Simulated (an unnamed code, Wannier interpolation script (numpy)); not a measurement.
# Fe: cost and accuracy of the Hall conductivities, part 3 of 3

Cheaper and tighter settings are run for Fe. Which results move, and what do they cost?

unnamed code; PBEsol, plane waves, spinors with spin–orbit coupling; Wannier interpolation.

So far. Step 8 (Self-consistent run, the unnamed code): The run ends ferromagnetic, in the typed pattern. Step 8 (Self-consistent run, the unnamed code): Against the run before, the free energy moves by -172 meV an atom.

**10. Interpolation on dense meshes**

Level of this step: Wannier interpolation of PBEsol plane-wave DFT on spinors with spin-orbit coupling, norm-conserving fully relativistic potentials; rigid bands, intrinsic parts; majority spin along the axis (Wannier interpolation script (numpy)).

The script again builds its own model from the overlaps and sums it.

Contents of berry.in:

```
seed = w
model = projections
fermi_energy = 19.46873
temperature = 300
threads = 2
electrons = 16
moments = 0.000 0.000 2.279  0.000 -0.000 2.279
meshes = 14 14 10  35 35 25  49 49 35
reduce_mesh = true
outer_window = 10.41 67.27
frozen_window = 10.41 23.47
subspace_iterations = 15
spread_steps = 150
start = atomic
l_leaves_out = 3 4  # p shells of the metals
broadening = 0.05
plane = -0.5 -0.0 -0.5  1 0 0  0 0 1
plane_points = 61
node_window = 0.2
node_mesh = 14
tight_binding_limit = true
bands_file = bands.tsv
path = 0 0 0  -0.5 0.5 0  -0.28246143 0.71753857 0  0.28246143 0.28246143 1  0 0 1  -0.29122119 0.29122119 1
check_window = 1.5
```

Launch:

```bash
> python berry.py berry.in
```

Output:

```text
Wannier interpolation of Berry-phase quantities

 bands 85, functions 36, k-points 245 (7 7 5), neighbours 8
 states in the outer window: 54 to 68; frozen: 20 to 24
 subspace: Omega_I = 21.7473 A^2 after 15 iterations; least singular value of the projections 5.83e-02; spread descent 21 steps; share on the trial orbitals 0.9921
 total spread 35.4427 A^2
   n      centre (A)                     spread (A^2)
   1    1.7001    0.0000    1.8549     1.4218
   2    1.7001    0.0000    1.8549     1.4486
   3    0.0000    0.0000    0.0000     1.4218
   4    0.0000    0.0000    0.0000     1.4486
   5    1.7001    0.0000    1.8549     1.6440
   6    1.7001    0.0000    1.8549     1.6878
[...]
sums are averaged over 8 operations of the point group (4 with time reversal)
 Fermi level of the model for 16 electrons at 300 K: 19.4645 eV (-4 meV from the typed one)

 bands on the path within 1.5 eV of the Fermi level: miss against the run's own, r.m.s. 7.4 meV, largest 58 meV (1303 levels)
 model ready after 29 s

 anomalous Hall conductivity at the Fermi level (S/cm)
   mesh            T = 0: yz          zx          xy    |  T: yz          zx          xy       seconds   points summed
   14   14   10          0.0         0.0     -1230.9  |         0.0         0.0     -1236.4       3.0      1960
   35   35   25          0.0         0.0     -1308.0  |         0.0         0.0     -1296.4       9.9      6615
   49   49   35          0.0         0.0     -1668.8  |         0.0         0.0     -1537.0      22.3     15680
 mesh 14 14 10: spin Hall z:xy x:yz y:zx    -268.5    1178.7     576.8; orbital    2244.4    1750.9    2504.4; Nernst   0.000   0.000  -1.171
 mesh 35 35 25: spin Hall z:xy x:yz y:zx    -258.0    2154.5     535.0; orbital    2076.7    1569.2    2540.5; Nernst   0.000   0.000  -0.578
 mesh 49 49 35: spin Hall z:xy x:yz y:zx    -212.9    1816.5     569.9; orbital    2054.9    1559.1    2539.2; Nernst   0.000   0.000  -1.767
 without the off-diagonal position elements, mesh 35 35 25, at T:         0.0         0.0     -1291.7
 largest part removed by the averaging on the shifted mesh 14 14 10 (noise of model and mesh): ahc 56, shc 381, ohc 186

 at the Fermi level, T = 300 K: states below 16.003, density of states 2.343 /eV a cell
 anomalous Nernst conductivity yz zx xy (A/(m K)):     0.000     0.000    -1.767
 plasma energies xx yy zz (eV):    6.610    6.677    6.220
 spin moment of the model (muB):    0.000    0.000    4.602
 orbital moment about the atoms (muB):   0.0000   0.0000   0.1261
 spin Hall conductivity ((hbar/e) S/cm); rows current, columns field
   x         0.0        0.0        0.0
             0.0        0.0     1816.5
             0.0     -654.9        0.0
   y         0.0        0.0    -1788.4
             0.0        0.0        0.0
           569.9        0.0        0.0
   z         0.0     -212.9        0.0
           217.2        0.0        0.0
             0.0        0.0        0.0
 orbital (atom-centred) Hall conductivity ((hbar/e) S/cm); rows current, columns field
   x         0.0        0.0        0.0
             0.0        0.0     1559.1
             0.0    -2459.8        0.0
   y         0.0        0.0    -1629.3
             0.0        0.0        0.0
          2539.2        0.0        0.0
   z         0.0     2054.9        0.0
         -2348.7        0.0        0.0
             0.0        0.0        0.0
[...]
curvature map on 61 x 61 points: largest |Omega| x y z (A^2)      104.5       93.4      268.4

 touching points of neighbouring bands within 0.2 eV: 40 found (8 s; the search isn't exhaustive)
    k (fractional)              lower band  E-EF (eV)  Chern number
   0.3664  -0.4907   0.1586       13       0.078 line or unresolved
  -0.4907   0.3664   0.1586       13       0.078 line or unresolved
   0.3226  -0.4918   0.5000       15      -0.006 line or unresolved
  -0.4918   0.3226   0.5000       15      -0.006 line or unresolved
  -0.4886   0.0114   0.4441       15      -0.064 line or unresolved
   0.0114  -0.4886   0.4441       15      -0.064 line or unresolved
  -0.0563  -0.0664   0.0119       15      -0.005 line or unresolved
   0.1469  -0.1291   0.1552       16      -0.125 line or unresolved
  -0.1291   0.1469   0.1552       16      -0.125 line or unresolved
   0.0841   0.0149   0.0774       15      -0.027 line or unresolved
   0.0149   0.0841   0.0774       15      -0.027 line or unresolved
  -0.4807   0.0050  -0.4888       16       0.013 line or unresolved
   0.0050  -0.4807  -0.4888       16       0.013 line or unresolved
   0.4406   0.4279  -0.2635       13       0.169 line or unresolved
   0.0945  -0.4901   0.5000       15      -0.033 line or unresolved
  -0.4901   0.0945   0.5000       15      -0.033 line or unresolved
   0.3705  -0.4893  -0.1262       13       0.056 line or unresolved
  -0.4893   0.3705  -0.1262       13       0.056 line or unresolved
   0.0150  -0.4913  -0.4117       15      -0.174 line or unresolved
  -0.4913   0.0150  -0.4117       15      -0.174 line or unresolved
  -0.1314   0.0836   0.0000       16       0.051 line or unresolved
   0.0836  -0.1314   0.0000       16       0.051 line or unresolved
   0.3673   0.2256   0.0000       16       0.034 line or unresolved
   0.2256   0.3673   0.0000       16       0.034 line or unresolved
   0.2204   0.2204   0.3016       16      -0.094 line or unresolved
  -0.4133  -0.3459  -0.0669       13      -0.180 line or unresolved
  -0.3459  -0.4133  -0.0669       13      -0.180 line or unresolved
   0.3026  -0.4178   0.1562       13      -0.154 line or unresolved
  -0.4178   0.3026   0.1562       13      -0.154 line or unresolved
   0.0864   0.1564  -0.1320       16      -0.144 line or unresolved
   0.1564   0.0864  -0.1320       16      -0.144 line or unresolved
   0.3831   0.4996  -0.2783       15       0.199 line or unresolved
   0.4996   0.3831  -0.2783       15       0.199 line or unresolved
   0.4822  -0.0136   0.5000       15      -0.007 line or unresolved
  -0.0136   0.4822   0.5000       15      -0.007 line or unresolved
  -0.0574   0.0856  -0.1309       15      -0.047 line or unresolved
   0.0856  -0.0574  -0.1309       15      -0.047 line or unresolved
  -0.4029   0.2765  -0.1923       14      -0.195 line or unresolved
   0.2765  -0.4029  -0.1923       14      -0.195 line or unresolved
  -0.2188   0.4600   0.2281       15      -0.137 line or unresolved

 done after 89 s
```

It took 89 s on 2 threads of Arm Neoverse V1, shared host; peak memory 1.1 GiB; 2.2 min of CPU time.

The model follows the run's bands within 1.5 eV of the Fermi energy to 7.4 meV r.m.s. and 58 meV at worst, inside the 50 and 400 meV that were set as limits.

On the meshes from coarse to fine the Hall conductivity along the spin axis at 300 K reads -1236, -1296 and -1537 S/cm. The last step changes it by about 16 %, so the sum is not converged.

On the meshes from coarse to fine the spin Hall component z:xy at 300 K reads -268, -258 and -213 (hbar/e) S/cm. The last step changes it by about 21 %, so the sum is not converged.

**11. Trends**

```csv
run,Hall conductivity along the spin axis (S/cm),spin Hall conductivity ((hbar/e) S/cm),"miss along the path near the Fermi energy, r.m.s. (eV)",core-minutes
"860 eV, SCF 7×7×5, Wannier 5×5×3",-1084,-223,0.0379,12
"980 eV, SCF 9×9×6, Wannier 6×6×4",-1432,-275,0.0144,29
"1220 eV, SCF 11×11×7, Wannier 7×7×5",-1537,-213,0.00735,48
```

The runs together. Anomalous Hall conductivity against shift of the Fermi energy, zero at the neutral filling:

```csv
shift of the Fermi energy (eV),"860 eV, SCF 7×7×5, Wannier 5×5×3 (S/cm)","980 eV, SCF 9×9×6, Wannier 6×6×4 (S/cm)","1220 eV, SCF 11×11×7, Wannier 7×7×5 (S/cm)"
-1.50,-111,-539,-261
-1.40,-20.7,-170,-142
-1.35,182,141,138
-1.25,272,324,201
-1.20,185,119,57.1
-1.10,-90.6,-169,-177
-1.00,-531,-613,-609
-0.95,-418,-634,-651
-0.85,-367,-456,-1018
-0.75,-470,-589,-634
-0.70,-650,-718,-810
-0.60,-1446,-1448,-1618
-0.55,-1596,-1600,-1556
-0.45,-1249,-1066,-909
-0.35,-1386,-1296,-996
-0.30,-1226,-1553,-1120
-0.20,-1582,-1458,-1196
-0.10,-2151,-1858,-1704
-0.05,-1599,-1718,-1644
0.00,-1084,-1432,-1537
0.05,-971,-1265,-1390
0.10,-1052,-1164,-1235
0.20,-922,-945,-909
0.30,-812,-813,-835
0.35,-854,-733,-840
0.45,-760,-764,-673
0.55,-536,-638,-569
0.60,-457,-491,-482
0.70,-541,-526,-390
0.75,-529,-557,-472
0.85,-342,-446,-454
0.95,-258,-325,-286
1.00,-206,-245,-243
1.10,-192,-211,-262
1.20,-252,-161,-223
1.25,-353,-216,-274
1.35,-267,-356,-297
1.40,-357,-399,-448
1.50,-524,-650,-599
```

**12. Results**

```yaml
hall_conductivity_along_the_spin_axis_860_ev_scf_7x7x5_wannier_5x5x3: -1084 S/cm, in doubt
hall_conductivity_along_the_spin_axis_980_ev_scf_9x9x6_wannier_6x6x4: -1432 S/cm, in doubt
hall_conductivity_along_the_spin_axis_1220_ev_scf_11x11x7_wannier_7x7x5: -1537 S/cm, in doubt
```

In words: From the first to the last of the runs compared the Hall conductivity along the spin axis goes from -1084 to -1537 S/cm, at 4.1 times the cost; the last two runs differ by about 105, less than the last mesh step of their own sums (241), so at the Fermi energy no effect of these settings is shown. In doubt for 860 eV, SCF 7×7×5, Wannier 5×5×3: the Hall value (not converged in the mesh) and the spin Hall value (not converged in the mesh; on the coarsest mesh the averaging over the point group removed a part that isn't small against it). In doubt for 980 eV, SCF 9×9×6, Wannier 6×6×4: the Hall value (on a common mesh another Wannier model of this state gives -2.74e+03 against -1.43e+03 for one component) and the spin Hall value (on the coarsest mesh the averaging over the point group removed a part that isn't small against it). In doubt for 1220 eV, SCF 11×11×7, Wannier 7×7×5: the Hall value (not converged in the mesh) and the spin Hall value (not converged in the mesh; on the coarsest mesh the averaging over the point group removed a part that isn't small against it). The spin Hall value goes -223? → -275? → -213? (? marks a value in doubt). Even the last cutoff lies under the one recommended for the potentials. The net moment goes 4.50 → 4.63 → 4.59 μB, and the miss along the path 38 → 14 → 7.4 meV. Only the intrinsic part is computed; wherever there are carriers, scattering adds side-jump and skew parts of either sign. The typed magnetic state was kept; it was not shown to be the lowest, and a real sample may order otherwise. This is not the structure that the element takes at ambient conditions.

[Logs and program files are shortened in this print: banners, set-up blocks, solver, clock and traceback lines can be left out without a mark of their own.]

[Logs are printed without paths, hosts, clocks, repeated set-up lines and the standing remarks that a program may print on its own settings, such as how far it seeks lower states.]

[Hosts, paths, dates, database ids (printed as entryN), source tags and the programs' standing remarks are cut or masked in the printed files.]

[Where a cell is said to come from a database of computed structures, the database is the Materials Project.]

[Lattice constants of own cells that a recipe calls measured were typed without a cited source.]
